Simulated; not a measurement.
# The self-interstitial F_i (4-fold void) in BaSnF6 (R-3) at charge +1, part 2 of 2

One charge state (+1) of a self-interstitial in BaSnF6 (R-3), run in a cell of 64 host atoms with 1 F put in.

Plane-wave PAW DFT, PBEsol; relaxation and single points of a defect supercell at fixed charge in a uniform background.

So far: Set-up; Relaxing the atoms, PBEsol.

**3. Single point**

Level of this step: plane-wave PAW DFT, PBEsol; single point of a charged defect supercell on the structure relaxed with PBEsol.

Defect states can disperse in a cell of this size, so the energy is taken again at a 2×2×2 shifted mesh, on the relaxed structure. This run also reports how far each state near the gap is spread, and the spin density at the nuclei.

The sampling is now a 2×2×2 shifted mesh.

qp1_M2.point/input.yaml

```yaml
crystal:
  checkpoint: "../qp1_M2.relax.run"
  host: checkpoint
total_charge: 1
basis:
  ecutwfc: 420
  xc_grid: 2
hamiltonian:
  xc: pbesol
kpoints:
  mp_grid: { grid: [2, 2, 2], shift: [0.5, 0.5, 0.5] }
magnetization:
  spin_polarized: true
  initial_magnetization: 2
  spin_locking: { lock_magnetization: hard }
scf:
  occupations: { method: fermi_dirac, width: 0.01 }
  max_iter: 100
output:
  forces: true
  eigenvalues: true
  charged_corrections:
    epsilon: [2.44, 2.44, 2.55]
    static_epsilon: [10.54, 10.54, 10.08]
    defect_position: [0.11578, 0.167432, 0.470505]
  eigenstates: { localisation: true }
  populations: true
  efg: {}
  band_densities: [{ bands: [v1, v1] }, { bands: [c1, c1] }]
  write_density: true
  write_potential: true
  volumetric_format: npy
  elf: true
checkpoint:
  read: "../qp1_M2.relax.run"
  write: "../qp1_M2.point.run"
  compress: false
  write_wavefunctions: false
  write_every: 100000
```

Started as:

```sh
$ dft run input.yaml --threads 4 --pin off --max-ram 7536MiB --backend cpu --events-out ev --progress --plain --runs-dir out
```

Numbers of over 12 decimals in the logs are rounded to 6 here.

What it wrote:

```text
[...]
crystal.checkpoint: the structure is that of <dir>, a `relax` run, at its step 16: its result, under pbesol at a charge of 1 e; 65 atoms read, 0 with a starting moment; crystal.structure_sha256 for this input is
Sn, Ba: output.efg is read without spin–orbit coupling, which moves field gradients at and beside such atoms by some per cent and up to a factor of two; PAW files take it under magnetization.noncollinear and magnetization.spin_orbit
[...]
Crystal: 65 atoms, lattice volume = 935.830 Å³
Basis set: ecut = 420 eV, 18341 PW (Γ), exchange–correlation on 144×144×144 points (8 copies of the dense FFT grid, shifted against one another)
Bands: 333, of which v1, the nominal top of the filled ones, is band 267 counted from 1 (266 counted from 0)
Symmetry: 1 space group operations
[...]
k-points: 4 of 8 (time reversal used)
[...]
Stability of the state it starts from, as read at its close in the collinear treatment: not read negative (Ritz values of 1 − χ₀K, real part plus size of imaginary part, from 0.97 to 0.99, by its mixing steps under no symmetry); [...]
Starting moments: Σ|m| = 2 μB on 65 of 65 sites; this step starts from the density that it was given
[...]
iter 1 solved again at ethr=8.69e-8 eV; its pass at ethr=3.10e-3 eV (dr2=4.64e-4 eV) is discarded
[...]
SCF iter   8: F=-133783.785841 eV  HF=-133783.785841 eV  |F-HF|=1.51e-9  |Δ(HF+E_count)|=   4.19e-9  Δρ=7.09e-7 (↑4.67e-7 ↓7.09e-7)  dr2=8.47e-9  dr2_m=9.63e-10  M=2.000 μB ∫|m|=2.151 μB  ethr=1.87e-11  ⟨swp⟩=7.2  Hψ=14721  notcnv=0
SCF 1 converged in 8 iterations: F = -133783.785841 eV  dr2 = 8.47e-9
[...]
SCF converged after 8 iterations
[...]
Magnetization: 2.0000 μB (268.0000 up, 266.0000 down)
Absolute magnetization: 2.1526 μB (∫|ρ↑−ρ↓|, with the PAW one-centre terms)
[...]
Per-site moments (μB) at R_I (Å): [(0.00192972, 1.129757), (-0.00154975, 0.809008), (0.293146, 0.843870), [... 62 left out ...]
Free energy (F): -133783.785841 eV
[...]
Internal energy: -133783.785841 eV  (E = F + TS)
E sigma→0 (E₀):  -133783.785841 eV
Entropy (-TS):   -0.000001 eV (-0.000 meV/atom)
Fermi energy:    3.546402 (↑ 6.155053, ↓ 3.545702) eV
[...]
--- Forces (eV/Å), atoms counted from 1 ---
  atom   1  Ba    -0.00420960    -0.00781620    -0.00748958
  atom   2  Sn     0.01469373     0.00905006     0.00476977
  atom   3  F      0.00041948    -0.01476015     0.00245131
  [... 2 atoms left out ...]
  atom   6  F     -0.00690977     0.00106694     0.00125042
  [... 2 atoms left out ...]
  atom   9  Ba    -0.00350653    -0.00367654    -0.00595740
  atom  10  Sn     0.00578171     0.00727720    -0.01020437
  [... 1 atom left out ...]
  atom  12  F     -0.00265030    -0.00202783    -0.00118417
  [... 3 atoms left out ...]
  atom  16  F     -0.00295193    -0.00239388    -0.00013473
  [... 5 atoms left out ...]
  atom  22  F      0.00252313    -0.00018813    -0.00225296
  [... 14 atoms left out ...]
  atom  37  F     -0.00333631    -0.00521408    -0.00228065
  [... 27 atoms left out ...]
  atom  65  F      0.00436963     0.01084089    -0.01021721
  max |Σ_I F_I| component: 2.74e-5 eV/Å
--- PAW observables at the nuclei: V_zz in 10²¹ V/m², potentials from the cell's mean, atoms counted from 1 ---
  [... 2 lines on atoms farther from the defect left out ...]
  atom   2  Sn V_zz =    +7.487008   η = 0.9555   by run symmetry: allowed
            electrostatic potential = -8169.093477 V   contact ρ = 1234433.149621 e/Å³   contact ρ_s (e/Å³): all electrons -0.447010, valence -0.438989
  atom   3  F  V_zz =   -12.914548   η = 0.6076   by run symmetry: allowed
[...]
atom   6  F  V_zz =    +8.691727   η = 0.6371   by run symmetry: allowed
[...]
atom   9  Ba V_zz =    +6.565686   η = 0.1806   by run symmetry: allowed
[...]
atom  10  Sn V_zz =    -6.539998   η = 0.6425   by run symmetry: allowed
[...]
atom  12  F  V_zz =   -13.606828   η = 0.6178   by run symmetry: allowed
[...]
atom  16  F  V_zz =   -10.073398   η = 0.3912   by run symmetry: allowed
[...]
atom  22  F  V_zz =   +11.481035   η = 0.3170   by run symmetry: allowed
[...]
atom  37  F  V_zz =   +11.570543   η = 0.2479   by run symmetry: allowed
[...]
atom  65  F  V_zz =   -21.164191   η = 0.3769   by run symmetry: allowed
[...]
F Makov-Payne    = n/a  (the rows are of the electrons' constant alone; dft place-levels tells what screens the charge)
[...]
--- Band table (eV; the first three rows and the last of 8) ---
[...]
[... further k-points left out ...]
--- Löwdin populations: 65 sites ---
  site symbol       q [e]    m [muB]
     0     Ba      8.1764     0.0014
     1     Sn     12.0447    -0.0110
     2      F      7.3737     0.3065
  [... 2 atoms left out ...]
     5      F      7.4851     0.1311
  [... 2 atoms left out ...]
     8     Ba      8.1795    -0.0013
     9     Sn     12.0389    -0.0107
  [... 1 atom left out ...]
    11      F      7.3531     0.3385
  [... 3 atoms left out ...]
    15      F      7.4327     0.1985
  [... 5 atoms left out ...]
    21      F      7.5658     0.0005
  [... 14 atoms left out ...]
    36      F      7.5561     0.0154
  [... 27 atoms left out ...]
    64      F      7.1118     0.8080
  spilling = 0.005257 (of n_electrons = 534.000000)
--- Band densities, each state counted as filled ---
  window                                       electrons  max residual (eV)  cut levels
  bands: [v1, v1]                    1.000000 + 1.000000             1.9e-4           0
  bands: [c1, c1]                    1.000000 + 1.000000             1.8e-4           0
```

Elapsed: 4.6 min, on 4 threads of Arm Neoverse V1, shared host; peak memory 5.8 GiB.

Reading the cycles: dr2 is the Hartree energy of the density residual (eV), the measure of convergence; HF is the Harris–Foulkes estimate of the energy, which meets the free energy F at convergence.

Under PBEsol at a 2×2×2 shifted mesh the largest force component on this structure is 0.01 eV/Å.

From eigenstates.tsv, first k-point; energies on the run's zero. The participation number counts the atoms that a state is spread over, of 65; bands count from 0.

```csv
spin,band,energy (eV),occupation,participation,largest share on,share
down,260,3.262,1.00,25.7,F27,0.08
down,261,3.271,1.00,18.3,F20,0.15
down,262,3.279,1.00,22.7,F20,0.08
down,263,3.326,1.00,28.4,F40,0.08
down,264,3.379,1.00,19.1,F48,0.10
down,265,3.421,1.00,19.5,F19,0.11
down,266,3.679,0.00,5.3,F65,0.36
down,267,3.991,0.00,3.8,F65,0.42
down,268,9.052,0.00,21.5,Sn10,0.15
down,269,9.369,0.00,19.7,Sn10,0.14
down,270,9.452,0.00,25.2,Sn2,0.13
up,262,3.251,1.00,26.1,F40,0.07
up,263,3.257,1.00,20.7,F20,0.13
up,264,3.270,1.00,21.0,F20,0.10
up,265,3.313,1.00,24.4,F40,0.09
up,266,3.364,1.00,21.5,F20,0.09
up,267,3.394,1.00,24.9,F20,0.08
up,268,9.018,0.00,19.0,Sn10,0.16
up,269,9.329,0.00,17.2,Sn2,0.14
up,270,9.432,0.00,30.1,Sn2,0.10
up,271,9.645,0.00,21.6,Sn26,0.14
up,272,9.679,0.00,22.1,Sn50,0.13
```

Under PBEsol at the first k-point of a 2×2×2 shifted mesh, the highest filled state is spin down, spread over 19 of 65 atoms, and the lowest empty one, 0.26 eV above it, is spin down, spread over 5 of 65 atoms.

Valence electrons by atom (Löwdin), nearest atoms first, with the excess over far atoms of the same element, which can also hold differences between inequivalent host sites (the log counts sites from 0):

```csv
atom,distance from the centre (Å),electrons,excess
F65,0.57,7.112,-0.450
F16,1.98,7.433,-0.129
F3,2.13,7.374,-0.188
F37,2.21,7.556,-0.006
Ba9,2.22,8.179,0.004
F12,2.30,7.353,-0.209
F6,2.55,7.485,-0.077
Sn2,3.01,12.045,-0.006
```

The largest moments in the atoms' spheres: F65 0.79, F12 0.33, F3 0.29, F16 0.19, F6 0.12, F31 0.06 μB.

Isotropic hyperfine couplings from the contact spin densities (Fermi contact term with core polarisation, no dipolar part), the largest:

```csv
atom,isotope,distance from the centre (Å),contact spin density (e/Å³),A (MHz)
F3,19F,2.13,0.260,81.1
F12,19F,2.30,0.197,61.5
Sn10,119Sn,3.01,-0.487,60.4
Sn2,119Sn,3.01,-0.447,55.5
F65,19F,0.57,0.112,35.0
F16,19F,1.98,0.0984,30.7
F31,19F,4.48,0.0604,18.8
Sn26,119Sn,5.48,-0.122,15.2
Sn18,119Sn,4.78,-0.0659,8.2
Sn34,119Sn,4.18,-0.0536,6.7
```

Spin density in the ab plane at fractional z = 0.471, through the centre, with atoms of Ba and F within 0.45 Å of it.

Ten even steps from '0' (0.0 e/Å³) to '9' (1.5 e/Å³), each cell a mean:
```
0000000000000000000000000000
0000000000000000000000000000
0000000000000000000000000000
0000000000000000000000000000
0000000000000000000000000000
0000000000000000000000000000
0000000000000000000000000000
0000000000000000000000000000
0000000000000000000000000000
0000000000000000000000000000
0000000000000000000000000000
0000000000000000000000000000
0000000000000000000000000000
0000000000000000000000000000
0000000000000000000000000000
0000000000000000000000000000
0000000000000000000000000000
0000000000000000000000000000
0001540000000000000000000000
0001692000000000000000000000
0000141000000000000000000000
0000000000000000000000000000
0000000000000000000000000000
0000000000000000000000000000
```
Columns run along a (9.9 Å), rows up along b (9.9 Å). Atoms in or near the plane, at fractional coordinates: Ba at (0.98, 0.98), Ba at (0.99, 0.51), Ba at (0.51, 0.99), Ba at (0.50, 0.50), F at (0.17, 0.18).

ELF in the ab plane at fractional z = 0.471, through the centre, with atoms of Ba and F within 0.45 Å of it. It is the smooth field of the valence electrons, not physical close to the nuclei.

Values, 13 rows by 16 columns, each cell a mean:
```
0.73 0.57 0.18 0.53 0.46 0.11 0.70 0.68 0.56 0.74 0.19 0.42 0.35 0.22 0.82 0.50
0.55 0.13 0.50 0.80 0.71 0.15 0.23 0.54 0.53 0.19 0.46 0.80 0.70 0.15 0.48 0.67
0.03 0.02 0.24 0.48 0.28 0.05 0.19 0.17 0.03 0.02 0.29 0.56 0.35 0.05 0.15 0.15
0.04 0.01 0.01 0.03 0.02 0.07 0.39 0.32 0.04 0.01 0.02 0.04 0.03 0.07 0.38 0.32
0.31 0.17 0.02 0.10 0.20 0.06 0.09 0.18 0.30 0.17 0.02 0.11 0.22 0.06 0.10 0.21
0.77 0.74 0.12 0.07 0.14 0.05 0.44 0.79 0.77 0.76 0.15 0.08 0.15 0.06 0.51 0.78
0.45 0.78 0.14 0.17 0.16 0.09 0.77 0.53 0.38 0.81 0.19 0.14 0.14 0.13 0.80 0.45
0.78 0.35 0.25 0.68 0.59 0.10 0.51 0.80 0.79 0.41 0.30 0.73 0.70 0.18 0.53 0.81
0.09 0.02 0.14 0.33 0.24 0.04 0.09 0.14 0.10 0.04 0.40 0.75 0.63 0.13 0.06 0.14
0.05 0.12 0.48 0.54 0.20 0.08 0.41 0.31 0.03 0.01 0.07 0.18 0.09 0.06 0.36 0.37
0.04 0.50 0.74 0.76 0.38 0.05 0.23 0.15 0.03 0.02 0.01 0.04 0.09 0.05 0.27 0.25
0.35 0.27 0.60 0.43 0.08 0.02 0.12 0.48 0.66 0.46 0.06 0.12 0.25 0.07 0.13 0.37
0.78 0.56 0.05 0.03 0.02 0.05 0.65 0.71 0.50 0.83 0.25 0.03 0.05 0.13 0.74 0.72
```
Columns run along a (9.9 Å), rows up along b (9.9 Å). Atoms in or near the plane, at fractional coordinates: Ba at (0.98, 0.98), Ba at (0.99, 0.51), Ba at (0.51, 0.99), Ba at (0.50, 0.50), F at (0.17, 0.18).

Electrostatic potential energy in the ab plane at fractional z = 0.471, through the centre, with atoms of Ba and F within 0.45 Å of it. With pseudopotentials it is smooth inside the atoms' cores, unlike the true potential.

Values in eV, 13 rows by 16 columns, each cell a mean:
```
-27  -3   9   8  10   8  -7 -29 -30 -13   6   9  10   5 -18 -32
 -3   7   8  -9   4  10   5  -3  -3   6   8 -12   2   8  -1  -9
 10  12  12  11  12  12  11  10  10  11  12   8  11  11  10   9
 11  11  12  12  12  12  12  11  11  11  12  12  12  12  11  11
  4   7  10  12  12  12  10   7   4   7  10  12  12  12   9   6
-24  -7   8  11  12  10   1 -18 -24  -9   7  11  12   9  -1 -21
-32 -13   7  11  11   8 -10 -32 -33 -16   6  11  11   7 -13 -32
-12   3   9   7  10   9  -1 -15 -14   1   8  -3   3   8  -2 -15
  8  10  11  11  11  11   9   7   8  10  11  -1   6  11   9   8
 12  11   2   1  11  12  11  11  12  12  12  12  12  12  12  11
 11   6 -29 -25   9  12  11  10  10  10  11  12  12  12  12  11
  2   6  -2   3  11  11   8   0  -5   1   9  11  12  11   8   2
-24  -3   9  11  11   9  -3 -27 -31 -17   5  11  11   7  -9 -26
```
Columns run along a (9.9 Å; values clipped at the 3rd and 97th percentile), rows up along b (9.9 Å). Atoms in or near the plane, at fractional coordinates: Ba at (0.98, 0.98), Ba at (0.99, 0.51), Ba at (0.51, 0.99), Ba at (0.50, 0.50), F at (0.17, 0.18).

From the caveats of place-levels on the PBEsol run of this state at a 2×2×2 shifted mesh, each cut to its opening words:

- charge +1 (2 μB): it parts from the run at its places by a charge that spreads by about 1.9 Å along one vector (1.7 Å or more is wide), by the spins about the atoms, where the [...]
- charge +1 (2 μB): the far atoms show a dipole or second moment of the defect's charge, for which the correction takes or leaves out 0.106 eV: further moments aren't read, and [...]
- charge +1 (2 μB): its displacements don't fall off away from the defect: farther atoms stand 0.042 Å off the host's places

**4. Outcome**

| Quantity | Value |
| --- | --- |
| charge | +1 |
| total moment | 2.00 μB, locked in the input |
| energy over the lowest state of this charge, uncorrected | 0.17 eV |
| energy gained in the first finished relaxation of this state as set up | 3.12 eV, from the start as set up |
| largest displacement from the places given at the start | 0.56 Å |
| neighbours of F65 | F 2.03, F 2.05, F 2.18, F 2.30, F 2.65, Ba 2.66, F 2.66, Sn 2.67 Å |
| correction by place-levels, image charge and alignment (PBEsol) | 0.29 eV |
| highest filled state at the first k-point | spin down, spread over 19 of 65 atoms |
| lowest empty state at the first k-point | 0.26 eV above it, spin down, spread over 5 of 65 atoms |
| largest moment in an atom's sphere | 0.79 μB on F65 |
| largest contact hyperfine coupling | 81 MHz (19F, F3) |

**Reading.** At charge +1 the cell relaxes by 3.12 eV from its start (a figure that depends in part on that start) in its first finished relaxation; after the last one (PBEsol) atoms stand up to 0.56 Å from the places given at the start; at the first k-point the highest filled state is spread over 19 of 65 atoms and the lowest empty one lies 0.26 eV above it. place-levels (PBEsol) holds charge +1 at 0 μB (lowest) and 2 μB (0.18 eV over the lowest), and puts (+1/0) at 0.04 eV above the valence top, with a gap of 5.25 eV. Another run of this charge, with another spin or start, lies 0.17 eV lower under PBEsol at a 2×2×2 shifted mesh, a margin that sampling or further relaxation can turn. The energy fell by 3.117 eV from the randomly displaced start; against the sites as typed, F65 ends farthest off, by 0.56 Å, once the mean shift is taken out. Keep in mind: PBEsol makes the gap too small and tends to spread out bound carriers; spin–orbit coupling, which can matter with heavy atoms, is left out.

[Logs are printed without paths, hosts, clocks, repeated set-up lines and the standing remarks that a program may print on its own settings, such as how far it seeks lower states.]

[Hosts, paths, dates, database ids (printed as entryN), source tags and the programs' standing remarks are cut or masked in the printed files.]

[A defect's name tells the site on which it was built; relaxed atoms can leave that site.]

[For some hosts the program warned that the k-mesh of the response run may be too coarse for force constants and the static dielectric constant; such warnings are not shown here.]
